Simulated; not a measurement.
# SrO (Fm-3m): V_O, q = 0, part 2 of 2

Aim: the structure, spin and electronic states of V_O in SrO (Fm-3m) with charge 0. The model is a cell of 54 host atoms with 1 O taken out.

Plane-wave PAW DFT, r2SCAN; relaxation and single points of a defect supercell.

So far: The structure; Relaxing the atoms, r2SCAN.

**2. Relaxing the atoms, r2SCAN (continued)**

Level of this step: plane-wave PAW DFT, r2SCAN; relaxation of all atoms of a defect supercell; PAW set soft_1.

Relaxation path:

| step | energy less that of the first step (eV) | largest force component (eV/Å) |
| --- | --- | --- |
| 1 | 0.0000 | 1.3575 |
| 2 | -0.7464 | 0.6390 |
| 3 | -0.9035 | 0.1059 |
| 4 | -0.9089 | 0.0343 |
| 5 | -0.9094 | 0.0457 |
| 6 | -0.9112 | 0.0162 |
| 7 | -0.9117 | 0.0124 |

The atoms that moved most (Å, from the sites as typed, ahead of the random displacement, the mean shift of all atoms taken out):

| atom | dx | dy | dz | length |
| --- | --- | --- | --- | --- |
| Sr33 | 0.102 | 0.000 | -0.001 | 0.102 |
| Sr27 | 0.000 | -0.002 | -0.098 | 0.098 |
| Sr43 | -0.096 | -0.003 | -0.001 | 0.096 |
| Sr31 | -0.003 | -0.094 | -0.005 | 0.094 |
| Sr49 | 0.001 | 0.005 | 0.093 | 0.093 |
| Sr45 | 0.003 | 0.092 | 0.006 | 0.092 |
| O22 | -0.024 | 0.020 | 0.004 | 0.032 |
| O48 | -0.003 | -0.021 | 0.023 | 0.031 |

The largest force component ends at 0.0124 eV/Å, within the tolerance of 0.02 eV/Å. The energy fell by 0.91 eV, counted from the randomly displaced start.

Neighbours of the ideal centre at the end:

| atom | distance (Å) |
| --- | --- |
| Sr49 | 2.625 |
| Sr45 | 2.629 |
| Sr43 | 2.637 |
| Sr31 | 2.640 |
| Sr33 | 2.644 |
| Sr27 | 2.649 |
| O38 | 3.564 |
| O40 | 3.565 |
| O53 | 3.565 |
| O22 | 3.565 |
| O48 | 3.567 |
| O36 | 3.570 |
| O16 | 3.570 |
| O10 | 3.573 |
| O14 | 3.574 |
| O34 | 3.576 |

**3. Single point**

Defect states can disperse in a cell of this size, so the energy is taken again at a 2×2×2 shifted mesh, on the relaxed structure. This run also reports how far each state near the gap is spread, and the spin density at the nuclei.

The sampling is now a 2×2×2 shifted mesh.

Input file q0_M2.point/input.yaml:

```yaml
crystal:
  checkpoint: "../q0_M2.relax.run"
  host: checkpoint
basis:
  ecutwfc: 500
  xc_grid: 2
hamiltonian:
  xc: r2scan
  pseudopotentials: { kind: paw, paw: { folder: soft_1 } }
kpoints:
  mp_grid: { grid: [2, 2, 2], shift: [0.5, 0.5, 0.5] }
magnetization:
  spin_polarized: true
  initial_magnetization: 2
  spin_locking: { lock_magnetization: hard }
scf:
  occupations: { method: fermi_dirac, width: 0.01 }
  max_iter: 60
output:
  forces: true
  eigenvalues: true
  charged_corrections:
    epsilon: 3.86
    static_epsilon: 21.43
    defect_position: [0.666667, 0.666667, 0.333333]
  eigenstates: { localisation: true }
  populations: true
  efg: {}
  band_densities: [{ bands: [v1, v1] }, { bands: [c1, c1] }]
  write_density: true
  write_potential: true
  volumetric_format: npy
  elf: true
checkpoint:
  read: "../q0_M2.relax.run"
  write: "../q0_M2.point.run"
  compress: false
  write_wavefunctions: false
  write_every: 100000
```

Launch:

```bash
$ dft run input.yaml --threads 4 --pin off --max-ram 15073MiB --backend cpu --events-out ev --progress --plain --runs-dir out
```

Numbers of over 12 decimals in the logs are rounded to 6 here.

What it wrote:

```text
[...]
crystal.checkpoint: the structure is that of <dir>, a `relax` run, at its step 7: its result, under r2scan at a charge of 0 e; 53 atoms read, 0 with a starting moment; crystal.structure_sha256 for this input is
Sr: output.efg is read without spin–orbit coupling, which moves field gradients at and beside such atoms by some per cent and up to a factor of two; PAW files take it under magnetization.noncollinear and magnetization.spin_orbit
[...]
Crystal: 53 atoms, lattice volume = 886.401 Å³
Basis set: ecut = 500 eV, 22419 PW (Γ), exchange–correlation on 160×160×160 points (8 copies of the dense FFT grid, shifted against one another)
Bands: 267, of which v1, the nominal top of the filled ones, is band 213 counted from 1 (212 counted from 0)
Symmetry: 1 space group operations
[...]
k-points: 4 of 8 (time reversal used)
[...]
Stability of the state it starts from, as read at its close in the collinear treatment: not read, because the mixer in use, unlike msr1, does not test its closes by its own steps (another_mixer); its run was given moments
Starting moments: Σ|m| = 2 μB on 53 of 53 sites; this step starts from the density that it was given
[...]
SCF iter  10: F=-110856.697158 eV  HF=-110856.697158 eV  |F-HF|=1.69e-9  |Δ(HF+E_count)|=   8.65e-8  Δρ=9.36e-7 (↑9.36e-7 ↓9.27e-7)  dr2=1.70e-8  dr2_τ=3.94e-10  dr2_m=8.14e-11  M=2.000 μB ∫|m|=2.075 μB  ethr=1.65e-11  ⟨swp⟩=9.5  Hψ=13736  notcnv=0
SCF 1 converged in 10 iterations: F = -110856.697158 eV  dr2 = 1.70e-8
[...]
this state was not tested for a lower state beside it, because the mixer in use, unlike msr1, does not test its closes by its own steps (another_mixer; see scf.mixing.algorithm and scf.lower_state_search)
SCF converged after 10 iterations
Magnetization: 2.0000 μB (214.0000 up, 212.0000 down)
Absolute magnetization: 2.0716 μB (∫|ρ↑−ρ↓|, with the PAW one-centre terms)
[...]
Per-site moments (μB) at R_I (Å): [(0.00942039, 1.044706), (0.00513283, 1.008966), (0.00950813, 1.046615), [... 50 left out ...]
Free energy (F): -110856.697158 eV
[...]
Internal energy: -110856.694136 eV  (E = F + TS)
E sigma→0 (E₀):  -110856.695647 eV
Entropy (-TS):   -0.003022 eV (-0.057 meV/atom)
Fermi energy:    11.795037 (↑ 12.163343, ↓ 9.662065) eV
[...]
--- Forces (eV/Å), atoms counted from 1 ---
  atom   1  Sr     0.01982411     0.01035924    -0.01201461
  atom   2  O      0.01853470     0.00583740    -0.00494054
  [... 19 atoms left out ...]
  atom  22  O      0.03513671    -0.00647294    -0.03567889
  [... 4 atoms left out ...]
  atom  27  Sr     0.00054488     0.00734031     0.03189029
  [... 3 atoms left out ...]
  atom  31  Sr     0.03000131     0.00083289     0.02674273
  [... 1 atom left out ...]
  atom  33  Sr    -0.06663469     0.01269219     0.00892895
  [... 4 atoms left out ...]
  atom  38  O      0.00865448     0.00148520     0.00625997
  [... 1 atom left out ...]
  atom  40  O     -0.02500437     0.01287202     0.01446741
  [... 2 atoms left out ...]
  atom  43  Sr    -0.02167023     0.04441541     0.01610073
  [... 1 atom left out ...]
  atom  45  Sr    -0.01690967     0.02549675    -0.05765922
  [... 3 atoms left out ...]
  atom  49  Sr    -0.00820415    -0.06476529     0.03371162
  [... 3 atoms left out ...]
  atom  53  O     -0.00232859     0.02144467    -0.00065102
  max |Σ_I F_I| component: 7.45e-3 eV/Å
--- PAW observables at the nuclei: V_zz in 10²¹ V/m², potentials from the cell's mean, atoms counted from 1 ---
  [... 42 lines on atoms farther from the defect left out ...]
  atom  22  O  V_zz =    +0.414385   η = 0.1068   by run symmetry: allowed
            electrostatic potential = -626.504206 V   contact ρ = 2155.691852 e/Å³   contact ρ_s (e/Å³): all electrons +0.011380, valence +0.011149
  [... 8 lines on atoms farther from the defect left out ...]
  atom  27  Sr V_zz =    +8.027638   η = 0.0075   by run symmetry: allowed
[...]
atom  31  Sr V_zz =    +8.013701   η = 0.0089   by run symmetry: allowed
[...]
atom  33  Sr V_zz =    +7.973103   η = 0.0122   by run symmetry: allowed
[...]
atom  38  O  V_zz =    +0.468245   η = 0.3139   by run symmetry: allowed
[...]
atom  40  O  V_zz =    +0.398468   η = 0.2345   by run symmetry: allowed
[...]
atom  43  Sr V_zz =    +7.680249   η = 0.0068   by run symmetry: allowed
[...]
atom  45  Sr V_zz =    +7.948295   η = 0.0138   by run symmetry: allowed
[...]
atom  49  Sr V_zz =    +7.823071   η = 0.0072   by run symmetry: allowed
[...]
atom  53  O  V_zz =    +0.385263   η = 0.0105   by run symmetry: allowed
[...]
--- Band table (eV; the first three rows and the last of 8) ---
[...]
[... further k-points left out ...]
--- Löwdin populations: 53 sites ---
  site symbol       q [e]    m [muB]
     0     Sr      8.3254     0.0015
     1      O      7.3754     0.0054
  [... 19 atoms left out ...]
    21      O      7.3817     0.0036
  [... 4 atoms left out ...]
    26     Sr      8.3843     0.0847
  [... 3 atoms left out ...]
    30     Sr      8.3852     0.0857
  [... 1 atom left out ...]
    32     Sr      8.3836     0.0838
  [... 4 atoms left out ...]
    37      O      7.3813     0.0037
  [... 1 atom left out ...]
    39      O      7.3812     0.0033
  [... 2 atoms left out ...]
    42     Sr      8.3880     0.0876
  [... 1 atom left out ...]
    44     Sr      8.3864     0.0868
  [... 3 atoms left out ...]
    48     Sr      8.3875     0.0874
  [... 3 atoms left out ...]
    52      O      7.3811     0.0033
  spilling = 0.021009 (of n_electrons = 426.000000)
--- Band densities, each state counted as filled ---
  window                                       electrons  max residual (eV)  cut levels
  bands: [v1, v1]                    1.000000 + 1.000000             4.7e-4           0
  bands: [c1, c1]                    1.000000 + 1.000000             4.2e-4           0
```

Run time: 4.7 min. Hardware: 4 threads of Arm Neoverse V2, shared host; peak memory 6.1 GiB.

In the SCF lines HF is the Harris–Foulkes energy and dr2 the Hartree energy of the density residual, in eV; the loop may stop once dr2 is under the threshold and the program's other checks hold. Hψ counts applications of the Hamiltonian.

Under r2SCAN at a 2×2×2 shifted mesh the largest force component on this structure is 0.10 eV/Å, so it isn't at rest in these settings.

States next to the filling edge at the first k-point, on the run's own zero (eigenstates.tsv). The participation number counts the atoms that a state is spread over, of 53; bands count from 0.

| spin | band | energy (eV) | occupation | participation | largest share on | share |
| --- | --- | --- | --- | --- | --- | --- |
| down | 206 | 7.786 | 1.00 | 19.9 | O42 | 0.09 |
| down | 207 | 7.805 | 1.00 | 20.6 | O42 | 0.09 |
| down | 208 | 7.809 | 1.00 | 19.7 | O18 | 0.10 |
| down | 209 | 7.822 | 1.00 | 18.1 | O32 | 0.10 |
| down | 210 | 7.875 | 1.00 | 19.7 | O42 | 0.08 |
| down | 211 | 7.876 | 1.00 | 18.6 | O42 | 0.10 |
| down | 212 | 11.440 | 0.00 | 9.5 | Sr43 | 0.13 |
| down | 213 | 12.218 | 0.00 | 47.8 | Sr43 | 0.03 |
| down | 214 | 12.234 | 0.00 | 48.5 | Sr37 | 0.03 |
| down | 215 | 12.241 | 0.00 | 47.6 | Sr5 | 0.03 |
| down | 216 | 12.723 | 0.00 | 47.9 | Sr5 | 0.03 |
| up | 208 | 7.807 | 1.00 | 19.5 | O18 | 0.10 |
| up | 209 | 7.821 | 1.00 | 18.0 | O32 | 0.10 |
| up | 210 | 7.874 | 1.00 | 19.6 | O42 | 0.08 |
| up | 211 | 7.875 | 1.00 | 18.5 | O42 | 0.10 |
| up | 212 | 9.758 | 1.00 | 8.7 | Sr43 | 0.14 |
| up | 213 | 12.150 | 0.78 | 46.1 | Sr43 | 0.04 |
| up | 214 | 12.184 | 0.11 | 47.6 | Sr27 | 0.03 |
| up | 215 | 12.185 | 0.10 | 47.9 | Sr45 | 0.03 |
| up | 216 | 12.663 | 0.00 | 47.2 | Sr33 | 0.03 |
| up | 217 | 12.675 | 0.00 | 47.5 | Sr43 | 0.03 |
| up | 218 | 12.684 | 0.00 | 43.9 | Sr43 | 0.04 |

Löwdin populations of the atoms near the centre, and their excess over far atoms of the same element, which can also hold differences between inequivalent host sites (the log counts sites from 0):

| atom | distance from the centre (Å) | electrons | excess |
| --- | --- | --- | --- |
| Sr49 | 2.63 | 8.387 | 0.062 |
| Sr45 | 2.63 | 8.386 | 0.061 |
| Sr43 | 2.64 | 8.388 | 0.063 |
| Sr31 | 2.64 | 8.385 | 0.060 |
| Sr33 | 2.64 | 8.384 | 0.058 |
| Sr27 | 2.65 | 8.384 | 0.059 |
| O38 | 3.56 | 7.381 | 0.003 |
| O40 | 3.57 | 7.381 | 0.003 |

The atoms' spheres hold 0.42 of the 2 μB, none over 0.03 μB.

Contact couplings A = (2/3) μ0 ge μB gN μN ρs / (2S h), for each element's most abundant magnetic isotope:

| atom | isotope | distance from the centre (Å) | contact spin density (e/Å³) | A (MHz) |
| --- | --- | --- | --- | --- |
| Sr43 | 87Sr | 2.64 | 1.60 | -23.0 |
| Sr49 | 87Sr | 2.63 | 1.59 | -22.9 |
| Sr45 | 87Sr | 2.63 | 1.57 | -22.7 |
| Sr31 | 87Sr | 2.64 | 1.55 | -22.3 |
| Sr27 | 87Sr | 2.65 | 1.52 | -21.9 |
| Sr33 | 87Sr | 2.64 | 1.50 | -21.6 |
| O20 | 17O | 5.08 | 0.0430 | -1.9 |
| O12 | 17O | 5.07 | 0.0428 | -1.9 |
| O30 | 17O | 5.08 | 0.0427 | -1.9 |
| O2 | 17O | 5.07 | 0.0426 | -1.9 |

Spin density in the ac plane at fractional y = 0.667, through the centre, with atoms of O within 0.45 Å of it.

Ten even steps from '_' (-0.004 e/Å³) to '@' (0.079 e/Å³), each cell a mean:
```
____________________________________________________________
____________________________________________________________
____________________________________________________________
____________________________________________________________
____________________________________________________________
____________________________________________________________
____________________________________________________________
____________________________________________________________
______________________..____________________________________
____________________________________________________________
________________________________....________________________
____________________________....::::::....__________________
____________________________..::--======--::..______________
____________________________..--==******++==::..____________
____________________________..--++##%%@@%%##++--..__________
____________________________..::==**%%@@@@@@##++::..________
______________________________..--++##@@@@@@%%**==::..______
________________________________..--++**%%%%##**==::..______
________________________________....::==++**++++--::..______
____________________________________....::------::....______
________________________________________............________
____________________________________________________________
____________________________________________________________
____________________________________________________________
```
Columns run along a (10.8 Å), rows up along c (10.8 Å). Atoms in or near the plane, at fractional coordinates: O at (0.00, 0.00), O at (0.00, 0.33), O at (0.00, 0.67), O at (0.33, 0.00), O at (0.33, 0.33), O at (0.34, 0.66), O at (0.67, 0.00), O at (0.67, 0.66).

Electrostatic potential energy in the ac plane at fractional y = 0.667, through the centre, with atoms of O within 0.45 Å of it. With pseudopotentials it is smooth inside the atoms' cores, unlike the true potential.

Values in eV, 13 rows by 16 columns, each cell a mean:
```
-14   7  11  11   9 -12  -2  12  10  11  -5 -11  12  10  11   3
 12  12  11   9  10  12  12  12  10  10  11  12  12  10   9  11
 11  10  10  11  12  12  10  10  11  12  12  10   9  11  12  12
 -1  11  10  12  -1  -7  10  10  12   6 -10   7  11  11  11 -10
-23   6  11  11   3 -23  -7  12  11   9 -18 -17  12  11  12  -8
  9  12  11   9  11  10  10  12  10  10  11   8  12  10   9  11
 11  10  10  11  11  11  11  10  10  10  10  10  10  11  11  11
  9  10  10  12   6   4  11  10  10  12  12  11  10  11  12   1
-21   8  11  12  -3 -26  -2  12  10  12  13  13  11  11  11 -17
 -2   9  11  10  11   1   4  12  10  10  12  12  11  10  10   9
 11  11  11  10  10  11  11  11  10  10  10  10  10  10  10  11
 12  10  10  12  11  11  11   9  11  12  10  11  10  11  12  10
-13  11  11  12  -8 -20   6  11  11   3 -23  -3  12  11  11 -19
```
Columns run along a (10.8 Å; values clipped at the 3rd and 97th percentile), rows up along c (10.8 Å). Atoms in or near the plane, at fractional coordinates: O at (0.00, 0.00), O at (0.00, 0.33), O at (0.00, 0.67), O at (0.33, 0.00), O at (0.33, 0.33), O at (0.34, 0.66), O at (0.67, 0.00), O at (0.67, 0.66).

Valence density in the ac plane at fractional y = 0.667, through the centre, with atoms of O within 0.45 Å of it. It is the smooth field of the valence electrons, not physical close to the nuclei.

Ten steps, logarithmic in the rise over the least value, from '0' (0.0 e/Å³) to '9' (6.9 e/Å³), each cell a mean:
```
986310025898631002579863100258
665310012466531001246653100124
233210000123321000012332100001
001000000001100000000010000000
000000111100000011110000001121
310000234431000023443100012344
752000246874200024787420002478
985200147998520014799742001479
986310025898631002589863100258
665310012466531001246653100124
233210000123321000012332100001
011100000001110000000111000000
000000112100000000000000001121
310000234432000000000000012344
742000246875210000000000002578
974200147998520000000000002479
986310025798631000000000000258
665310002466531000000000000124
233210000123321000000000000001
011000000000110000000000000000
000000112100000011210000001121
310001234431000123443200012344
752000247875200024787520002578
984200147998420014799852001479
```
Columns run along a (10.8 Å), rows up along c (10.8 Å). Atoms in or near the plane, at fractional coordinates: O at (0.00, 0.00), O at (0.00, 0.33), O at (0.00, 0.67), O at (0.33, 0.00), O at (0.33, 0.33), O at (0.34, 0.66), O at (0.67, 0.00), O at (0.67, 0.66).

From the caveats of place-levels on the r2SCAN run of this state at a 2×2×2 shifted mesh, each cut to its opening words:

- charge 0 (2 μB): its alignment with the host at atomic sites is doubtful: the cell is too small to show whether the defect's potential has decayed: take a larger one
- charge 0 (2 μB): its moments are held at its close (magnetization.spin_locking), by a field of 0.362 eV a Bohr magneton, and its energy and levels are of the state that this [...]
- charge 0 (2 μB): flagged: stability check not made

**4. What came out**

- charge: 0
- total moment: 2.00 μB, locked in the input
- energy over the lowest state of this charge, uncorrected: 0.57 eV
- energy gained in the first finished relaxation of this state as set up: 0.91 eV, from the randomly displaced start
- largest displacement from the ideal sites: 0.10 Å
- atoms nearest to the centre: Sr 2.63, Sr 2.63, Sr 2.64, Sr 2.64, Sr 2.64, Sr 2.65 Å
- states at the filling edge: filled in part

At charge 0 the cell relaxes by 0.91 eV from its start (a figure that depends in part on that start) in its first finished relaxation; after the last one (r2SCAN) atoms stand up to 0.10 Å from the ideal sites. place-levels (r2SCAN) holds charge 0 at 0 μB (lowest) and 2 μB (0.57 eV over the lowest), and puts (+1/0) at 3.38 eV and (0/−1) at 3.81 eV (with band filling) above the valence top, with a gap of 3.78 eV. Another run of this charge, with another spin or start, lies 0.57 eV lower under r2SCAN at a 2×2×2 shifted mesh, so this is not the ground state. The energy fell by 0.912 eV from the randomly displaced start; against the sites as typed, Sr33 ends farthest off, by 0.10 Å, once the mean shift is taken out. Under r2SCAN at a 2×2×2 shifted mesh, some levels at the filling edge are filled in part, under a smearing of 0.01 eV. Under r2SCAN the spin or a carrier reads as spread out; as far as it is, those hyperfine couplings shrink as the cell grows and aren't those of a centre alone. What this leaves open: r2SCAN makes the gap too small and tends to spread out bound carriers; force components of up to 0.10 eV/Å remain in a run at the final settings.

[Logs are printed without paths, hosts, clocks, repeated set-up lines and the standing remarks that a program may print on its own settings, such as how far it seeks lower states.]

[Hosts, paths, dates, database ids (printed as entryN), source tags and the programs' standing remarks are cut or masked in the printed files.]

[A defect's name tells the site on which it was built; relaxed atoms can leave that site.]

[For some hosts the program warned that the k-mesh of the response run may be too coarse for force constants and the static dielectric constant; such warnings are not shown here.]
